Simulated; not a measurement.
# Tc of Cs (Im-3m) from its phonons

What Tc do the phonons of Cs (Im-3m) give, and how does it depend on μ*? The cell shown first is a relaxed one, from steps not shown here.

Method: DFT PBE, spin-orbit coupling, plane waves, PAW, in the first sound run; inputs show where later runs differ.

## (1) The cell after earlier relaxation steps

The structure is cubic, space group Im-3m (No. 229). The conventional cell has a = 6.159 Å, b = 6.159 Å, c = 6.159 Å, α = 90.00°, β = 90.00°, γ = 90.00°.

## (2) Coupling and resistivity: spin–orbit coupling

The run that gives the couplings also evaluates McMillan's and Allen and Dynes's formulas and, where asked, the Eliashberg equations, over a range of μ*.

File input.yaml:

```yaml
crystal:
  lattice:
    - [-3.0796502978, 3.0796502978, 3.0796502978]
    - [3.0796502978, -3.0796502978, 3.0796502978]
    - [3.0796502978, 3.0796502978, -3.0796502978]
  atoms:
    - { symbol: Cs, position: [0.0, 0.0, 0.0] }
kpoints:
  mp_grid: { grid: [6, 6, 6] }
hamiltonian:
  xc: pbe
  pseudopotentials: { kind: paw_fr }
scf:
  occupations: { method: methfessel_paxton, width: 0.2 }
output:
  eigenvalues: true
magnetization:
  noncollinear: true
  spin_orbit: true
phonons:
  method: dfpt
  qmesh: [2, 2, 2]
  temperatures: { t_max: 1000, t_step: 50 }
  qpath:
    path:
      - [[0.0, 0.0, 0.0], [0.5, -0.5, 0.5], [0.0, 0.0, 0.5], [0.0, 0.0, 0.0], [0.25, 0.25, 0.25], [0.5, -0.5, 0.5]]
      - [[0.25, 0.25, 0.25], [0.0, 0.0, 0.5]]
    npoints: 10
  electrical_resistivity:
    mesh: [12, 12, 12]
    temperatures: [20.0, 50.0, 80.0, 100.0, 150.0, 200.0, 273.0, 300.0, 400.0, 500.0, 600.0, 800.0]
  superconductivity: { mesh: [12, 12, 12] }
```

The run is started by

```bash
> dft run input.yaml --threads 4 --pin off --max-ram 12288MiB --backend cpu --events-out ev --progress --plain --runs-dir out
```

Numbers of over 12 decimals in the logs are rounded to 6 here.

Log:

```text
Engine: dft, aarch64-unknown-linux-gnu
Pseudopotentials: kind: paw_fr
Pseudopotential: Cs, paw_fr, valence charge 9, recommended cutoff 420 eV (normal), Cs.paw#standard-fr
Functional definition: PBE
  parameter kappa = 0.804
  parameter beta = 0.066725
  exchange = pbe_x(kappa = kappa, mu = beta*pi^2/3)
  correlation = pbe_c(beta = beta)
non-collinear run that drives no moment, with spin-orbit: no starting moment large enough to seed its density (crystal.atoms[].spin), no starting occupations that ask for one, no magnetisation constraint and no magnetic field, so the semilocal B_xc is pinned to zero
Crystal: 1 atoms, lattice volume = 116.833 Å³
Basis set: ecut = 420 eV, 2243 PW (Γ), exchange–correlation on 72×72×72 points (8 copies of the dense FFT grid, shifted against one another)
Bands: 18, of which v1, the nominal top of the filled ones, is band 9 counted from 1 (8 counted from 0)
Symmetry: 48 space group operations + 48 with time reversal
k-points: 16 of 216
Projection manifold: j_resolved (fully-relativistic pseudo-atomic orbitals)
Non-local potential: Cs, projectors of the file, l = 0: 3, l = 1: 4, l = 2: 4, l = 3: 4
PAW form: soft (Blöchl's): semilocal exchange-correlation on the pseudo side does not see the compensation charge
PAW one-centre angular grid: Cs, 194 points (default); XC on 64 Gauss nodes
Initial density: superposition of atomic densities (chi_scale 0.1, normalization cell)
Initial wavefunctions: pseudopotential atomic-orbital guess
Functional: x = pbe(κ = 0.804, μ = 0.219515), c = pbe(β = 0.066725)
SCF iter   1: F=—  HF=-5675.014073 eV  |F-HF|=—  |Δ(HF+E_count)|=         —  Δρ=2.18e-3  dr2=1.95e-2  dr2_m=0.00e0 (ungated)  ethr=3.10e-3  |M|=0.00e0 ∫|m|=0.00e0 μB  |m|>n=0.0e0 m-floor=0.0e0 τ_xc=0.0e0  β_m=0.30  ⟨swp⟩=7.2  Hψ=908  notcnv=0
preconditioner: auto → Kerker (q_TF=auto, 1.780 Å⁻¹)  [metal: Δε(μ)=0.135 eV  Ē_g=2.744 eV  σ=0.200 eV  W_gap=0.49  n_scr=12 (ndim 8)  ℏωp=3.4 eV  f_vac=0.000  D(μ)=2.16/eV (n_scr^D=12)]
spin=Noncollinear: Kerker preconditioning applied to the charge; magnetization (m_x, m_y, m_z) channels mix plain (no charge-response kernel on spin).
SCF iter   2: F=—  HF=-5675.012220 eV  |F-HF|=—  |Δ(HF+E_count)|=   1.85e-3  S|Δr|=    0.00e0  Δρ=1.70e-3  dr2=1.31e-2  dr2_m=0.00e0 (ungated)  ethr=2.17e-4  |M|=0.00e0 ∫|m|=0.00e0 μB  |m|>n=0.0e0 m-floor=0.0e0 τ_xc=0.0e0  β_m=0.55  ⟨swp⟩=1.0  Hψ=208  notcnv=0
SCF iter   3: F=—  HF=-5675.009286 eV  |F-HF|=—  |Δ(HF+E_count)|=   2.93e-3  S|Δr|=    0.00e0  Δρ=6.16e-4  dr2=1.33e-3  dr2_m=0.00e0 (ungated)  ethr=1.45e-4  |M|=0.00e0 ∫|m|=0.00e0 μB  |m|>n=0.0e0 m-floor=0.0e0 τ_xc=0.0e0  β_m=0.82  ⟨swp⟩=2.4  Hψ=185  notcnv=0
SCF iter   4: F=—  HF=-5675.009581 eV  |F-HF|=—  |Δ(HF+E_count)|=   2.94e-4  S|Δr|=    0.00e0  Δρ=1.10e-4  dr2=1.24e-5  dr2_m=0.00e0 (ungated)  ethr=1.48e-5  |M|=0.00e0 ∫|m|=0.00e0 μB  |m|>n=0.0e0 m-floor=0.0e0 τ_xc=0.0e0  β_m=0.83  ⟨swp⟩=2.4  Hψ=203  notcnv=0
SCF iter   5: F=—  HF=-5675.009596 eV  |F-HF|=—  |Δ(HF+E_count)|=   1.51e-5  S|Δr|=    0.00e0  Δρ=3.65e-5  dr2=2.41e-6  dr2_m=0.00e0 (ungated)  ethr=1.38e-7  |M|=0.00e0 ∫|m|=0.00e0 μB  |m|>n=0.0e0 m-floor=0.0e0 τ_xc=0.0e0  β_m=0.91  ⟨swp⟩=2.0  Hψ=199  notcnv=0
SCF iter   6: F=—  HF=-5675.009600 eV  |F-HF|=—  |Δ(HF+E_count)|=   4.14e-6  S|Δr|=    0.00e0  Δρ=1.01e-5  dr2=2.17e-7  dr2_m=0.00e0 (ungated)  ethr=2.67e-8  |M|=0.00e0 ∫|m|=0.00e0 μB  |m|>n=0.0e0 m-floor=0.0e0 τ_xc=0.0e0  β_m=0.96  ⟨swp⟩=2.6  Hψ=202  notcnv=0
SCF iter   7: F=—  HF=-5675.009589 eV  |F-HF|=—  |Δ(HF+E_count)|=   1.08e-5  S|Δr|=    0.00e0  Δρ=1.64e-6  dr2=3.41e-9  dr2_m=0.00e0 (ungated)  ethr=2.41e-9  |M|=0.00e0 ∫|m|=0.00e0 μB  |m|>n=0.0e0 m-floor=0.0e0 τ_xc=0.0e0  β_m=0.98  ⟨swp⟩=2.7  Hψ=183  notcnv=0
SCF iter   8: F=—  HF=-5675.009589 eV  |F-HF|=—  |Δ(HF+E_count)|=   1.16e-8  S|Δr|=    0.00e0  Δρ=3.17e-7  dr2=1.59e-10  dr2_m=0.00e0 (ungated)  ethr=3.79e-11  |M|=0.00e0 ∫|m|=0.00e0 μB  |m|>n=0.0e0 m-floor=0.0e0 τ_xc=0.0e0  β_m=0.99  ⟨swp⟩=2.0  Hψ=202  notcnv=0
SCF iter   9: F=-5675.009589 eV  HF=-5675.009589 eV  |F-HF|=5.46e-12  |Δ(HF+E_count)|=  4.10e-10  S|Δr|=    0.00e0  Δρ=3.89e-8  dr2=1.49e-12  dr2_m=0.00e0 (ungated)  ethr=1.00e-12  |M|=0.00e0 ∫|m|=0.00e0 μB  |m|>n=0.0e0 m-floor=0.0e0 τ_xc=0.0e0  ⟨swp⟩=9.2  Hψ=844  notcnv=0
SCF 1 converged in 9 iterations: F = -5675.009589 eV  dr2 = 1.49e-12
  greatest PAW one-centre occupation: 0.930 electrons in one spin orbital (limit 2), on the Cs atom at site 0 (counted from 0), in its partial waves of l = 0
NSCF: frozen V_eff on 16 k-points
NSCF: frozen V_eff on 30 k-points
DFPT response loops at q = (0, 0, 0) (fractional): preconditioner auto → Kerker (q_TF=auto, 1.780 Å⁻¹) (partly filled bands, converged f_vac=0.000); β = 1.00, the filter's whole step (`scf.mixing.beta` (0.30) is not read by the response loops under this deck's `scf.mixing.preconditioner`; to damp them name `kerker` or `kerker_dos`, under which they read `scf.mixing.beta`, and type it under 1.00, their step now; both keys bind the ground state too); Broyden in place of MSR1
NSCF: frozen V_eff on 136 k-points
DFPT response loops at q = (0, 0, -0.5) (fractional): mixed as the last ones told, above
NSCF: frozen V_eff on 60 k-points
DFPT response loops at q = (-0.5, -0.5, -0.5) (fractional): mixed as the last ones told, above
Projection manifold: j_resolved (fully-relativistic pseudo-atomic orbitals)
SCF iter   1: F=—  HF=-5675.014073 eV  |F-HF|=—  |Δ(HF+E_count)|=         —  Δρ=2.18e-3  dr2=1.95e-2  dr2_m=0.00e0 (ungated)  ethr=3.10e-3  |M|=0.00e0 ∫|m|=0.00e0 μB  |m|>n=0.0e0 m-floor=0.0e0 τ_xc=0.0e0  β_m=0.30  ⟨swp⟩=7.2  Hψ=908  notcnv=0
spin=Noncollinear: Kerker preconditioning applied to the charge; magnetization (m_x, m_y, m_z) channels mix plain (no charge-response kernel on spin).
SCF iter   2: F=—  HF=-5675.012220 eV  |F-HF|=—  |Δ(HF+E_count)|=   1.85e-3  S|Δr|=    0.00e0  Δρ=1.70e-3  dr2=1.31e-2  dr2_m=0.00e0 (ungated)  ethr=2.17e-4  |M|=0.00e0 ∫|m|=0.00e0 μB  |m|>n=0.0e0 m-floor=0.0e0 τ_xc=0.0e0  β_m=0.55  ⟨swp⟩=1.0  Hψ=208  notcnv=0
SCF iter   3: F=—  HF=-5675.009286 eV  |F-HF|=—  |Δ(HF+E_count)|=   2.93e-3  S|Δr|=    0.00e0  Δρ=6.16e-4  dr2=1.33e-3  dr2_m=0.00e0 (ungated)  ethr=1.45e-4  |M|=0.00e0 ∫|m|=0.00e0 μB  |m|>n=0.0e0 m-floor=0.0e0 τ_xc=0.0e0  β_m=0.82  ⟨swp⟩=2.4  Hψ=185  notcnv=0
SCF iter   4: F=—  HF=-5675.009581 eV  |F-HF|=—  |Δ(HF+E_count)|=   2.94e-4  S|Δr|=    0.00e0  Δρ=1.10e-4  dr2=1.24e-5  dr2_m=0.00e0 (ungated)  ethr=1.48e-5  |M|=0.00e0 ∫|m|=0.00e0 μB  |m|>n=0.0e0 m-floor=0.0e0 τ_xc=0.0e0  β_m=0.83  ⟨swp⟩=2.4  Hψ=203  notcnv=0
[...]
Hall coefficient in a weak field at 50 K (a third of the trace): -6.648e-10 m³/C (as a tensor it moves by 11.1 % between the two finest meshes); by each state's relaxation time: -6.898e-10 m³/C; by a constant relaxation time: -6.289e-10 m³/C
  mean free path at 80 K (of a tensor a third of its trace): 38.9 nm by what each carries, 32.4 by the Fermi surface alone
  Hall coefficient in a weak field at 80 K (a third of the trace): -6.658e-10 m³/C (as a tensor it moves by 9.9 % between the two finest meshes); by each state's relaxation time: -6.895e-10 m³/C; by a constant relaxation time: -6.292e-10 m³/C
  mean free path at 100 K (of a tensor a third of its trace): 30.9 nm by what each carries, 25.7 by the Fermi surface alone
  Hall coefficient in a weak field at 100 K (a third of the trace): -6.673e-10 m³/C (as a tensor it moves by 9.2 % between the two finest meshes); by each state's relaxation time: -6.908e-10 m³/C; by a constant relaxation time: -6.293e-10 m³/C
  mean free path at 150 K (of a tensor a third of its trace): 20.5 nm by what each carries, 17.0 by the Fermi surface alone
  Hall coefficient in a weak field at 150 K (a third of the trace): -6.714e-10 m³/C (as a tensor it moves by 8.6 % between the two finest meshes); by each state's relaxation time: -6.951e-10 m³/C; by a constant relaxation time: -6.288e-10 m³/C
  mean free path at 200 K (of a tensor a third of its trace): 15.3 nm by what each carries, 12.7 by the Fermi surface alone
  Hall coefficient in a weak field at 200 K (a third of the trace): -6.740e-10 m³/C (as a tensor it moves by 7.9 % between the two finest meshes); by each state's relaxation time: -6.982e-10 m³/C; by a constant relaxation time: -6.278e-10 m³/C
  mean free path at 273 K (of a tensor a third of its trace): 11.3 nm by what each carries, 9.32 by the Fermi surface alone
  Hall coefficient in a weak field at 273 K (a third of the trace): -6.765e-10 m³/C (as a tensor it moves by 7.8 % between the two finest meshes); by each state's relaxation time: -7.017e-10 m³/C; by a constant relaxation time: -6.256e-10 m³/C
  mean free path at 300 K (of a tensor a third of its trace): 10.3 nm by what each carries, 8.49 by the Fermi surface alone
  Hall coefficient in a weak field at 300 K (a third of the trace): -6.779e-10 m³/C (as a tensor it moves by 8.5 % between the two finest meshes); by each state's relaxation time: -7.034e-10 m³/C; by a constant relaxation time: -6.247e-10 m³/C
  mean free path at 400 K (of a tensor a third of its trace): 7.78 nm by what each carries, 6.41 by the Fermi surface alone
  Hall coefficient in a weak field at 400 K (a third of the trace): -6.787e-10 m³/C (as a tensor it moves by 8.0 % between the two finest meshes); by each state's relaxation time: -7.055e-10 m³/C; by a constant relaxation time: -6.210e-10 m³/C
  mean free path at 500 K (of a tensor a third of its trace): 6.29 nm by what each carries, 5.17 by the Fermi surface alone
  Hall coefficient in a weak field at 500 K (a third of the trace): -6.788e-10 m³/C (as a tensor it moves by 8.0 % between the two finest meshes); by each state's relaxation time: -7.068e-10 m³/C; by a constant relaxation time: -6.170e-10 m³/C
  mean free path at 600 K (of a tensor a third of its trace): 5.30 nm by what each carries, 4.35 by the Fermi surface alone
  Hall coefficient in a weak field at 600 K (a third of the trace): -6.777e-10 m³/C (as a tensor it moves by 6.6 % between the two finest meshes); by each state's relaxation time: -7.068e-10 m³/C; by a constant relaxation time: -6.128e-10 m³/C
  mean free path at 800 K (of a tensor a third of its trace): 4.06 nm by what each carries, 3.32 by the Fermi surface alone
  Hall coefficient in a weak field at 800 K (a third of the trace): -6.736e-10 m³/C (as a tensor it moves by 6.4 % between the two finest meshes); by each state's relaxation time: -7.041e-10 m³/C; by a constant relaxation time: -6.041e-10 m³/C
  the resistivity times a path that all electrons share, by the Fermi surface of the deck's mesh alone (a third of the trace): 3.014e-15 Ω·m²
  not converged in the mesh (λ; λ_tr; the resistivity at 20 K by 13.19 %; the resistivity at 50 K by 12.50 %; the resistivity at 80 K by 13.84 %; the resistivity at 100 K by 14.44 %; the resistivity at 150 K by 14.98 %; the resistivity at 200 K by 15.71 %; the resistivity at 273 K by 15.94 %; the resistivity at 300 K by 15.79 %; the resistivity at 400 K by 16.11 %; the resistivity at 500 K by 16.30 %; the resistivity [...]
  vibrations of 8 cells: unjudged by the run; compare a larger repeat
  the changes of the potential over all sites missed a rigid shift's by 0.00 % (the site terms' by 0.81 %)
  between the force constants' wavevectors the phonons are obtained by Fourier interpolation alone: along a vector of fewer than three repeats the shortest translation of the supercell is 10.668 Å, and under 13.335 Å the phonon self-energy is left out by default: enlarge phonons.supercell (under dfpt, phonons.qmesh)
--- Superconductivity: potentials and phonons of a 2×2×2 supercell ---
  pairing by harmonic phonons, the Coulomb pseudopotential μ* a number that belongs to the density of states as it is resolved here, over the window of the coupled states (the step to the narrow window bounds nothing of what lies beyond); spin fluctuations and a repulsion that differs between states are left out
           mesh         λ    ħω_log (meV)  μ* declared at (meV)
       12×12×12    0.2654           1.450                2.236
          6×6×6    0.2724           1.412                2.262
          3×3×3    0.2292           1.479                2.559
  λ by the species' shares of the modes' patterns: Cs 0.2654
  with the Fermi level up to 4.4 meV (the hardest mode) off, states and modes as they are: density of states 0.6662 to 0.6737 /eV of one spin and cell, λ 0.2636 to 0.2672
  transition temperature on the deck's mesh (K), isotropic and anisotropic, restricted to the Fermi surface (FSR) and over the full bandwidth (FBW), and the last with the density of states resolved in a narrower window:
        μ*   McMillan   Allen–Dynes      iso. FSR      iso. FBW    aniso. FSR    aniso. FBW  narrow window
      0.08      0.007         0.007    none_found    none_found    none_found    none_found     none_found
      0.10      0.002         0.002    none_found    none_found    none_found    none_found     none_found
      0.12      0.000         0.000    none_found    none_found    none_found    none_found     none_found
      0.13      0.000         0.000    none_found    none_found    none_found    none_found     none_found
      0.14      0.000         0.000    none_found    none_found    none_found    none_found     none_found
      0.16      0.000         0.000    none_found    none_found    none_found    none_found     none_found
      0.20      0.000         0.000    none_found    none_found    none_found    none_found     none_found
  none_found: no transition down to 0.1 K
  isotope coefficients −∂ln Tc/∂ln M under μ* = 0.13, the force constants as they are, of the isotropic transitions restricted to the Fermi surface and over the full bandwidth: Cs - and -
  not converged in the mesh (λ): between neighbouring meshes, the two finest first, λ moves by 2.67 % and 15.87 % and the anisotropic transition temperature over the full bandwidth at μ* = 0.13 by nothing (neither mesh has one) and nothing (neither mesh has one); converged means that the two finest part by at most 2.00 % and 5.00 %
  vibrations of 8 cells: unjudged by the run; compare a larger repeat
  the changes of the potential over all sites missed a rigid shift's by 0.00 % (the site terms' by 0.81 %)
  between the force constants' wavevectors the phonons are obtained by Fourier interpolation alone: along a vector of fewer than three repeats the shortest translation of the supercell is 10.668 Å, and under 13.335 Å the phonon self-energy is left out by default: enlarge phonons.supercell (under dfpt, phonons.qmesh)
[key lines of the parts left out:]
SCF converged after 9 iterations
Magnetization: |M| = 0.0000 μB,  M = (+0.0000, +0.0000, +0.0000) μB
Free energy (F): -5675.009589 eV
Fermi energy:    2.164574 eV
```

Run time: 65 s. Hardware: 4 threads of Arm Neoverse V1, shared host; peak memory 1 GiB.

This step gave:

* volume per atom: 116.8 Å³
* metallic on mesh: yes
* gap on the k-mesh: 0 eV
* zero point energy: 0.004105 eV/cell
* share of imaginary modes in the plain interpolation between solved wavevectors: 0
* highest frequency, solved or plainly interpolated: 35.12 cm⁻¹
* Debye temperature (second moment): 44 K
* resistivity at 300 K: 35.51 μΩ cm
* coupling constant λ: 0.2654
* density of states at the Fermi level: 0.6699 states/eV a spin and cell
* log mean phonon energy ħω_log: 1.45 meV
* transport coupling constant λ_tr: 0.3036, 0.3036, 0.3036 (xx, yy, zz)
* Drude plasma energy: 3.036, 3.036, 3.036 eV (xx, yy, zz)
* resistivity times mean free path: 30.14, 30.14, 30.14 × 10⁻¹⁶ Ω m² (xx, yy, zz)
* second-moment phonon energy ħω₂: 2.236 meV
* coupling λ by branch: 0.15, 0.0406, 0.0751 (branches by rank of frequency)

An empty cell: under 1 mK by a formula, or no transition down to the floor of the Eliashberg search. Transition temperatures:

```csv
μ*,McMillan Tc (K),Allen–Dynes Tc (K)
0.08,0.00673,0.00679
0.1,0.00204,0.00205
0.12,-,-
0.13,-,-
0.14,-,-
0.16,-,-
0.2,-,-
```

(Part 1 of 2 ends here.)

[Logs are printed without paths, hosts, clocks, repeated set-up lines and the standing remarks that a program may print on its own settings, such as how far it seeks lower states.]

[Hosts, paths, dates, database ids (printed as entryN), source tags and the programs' standing remarks are cut or masked in the printed files.]
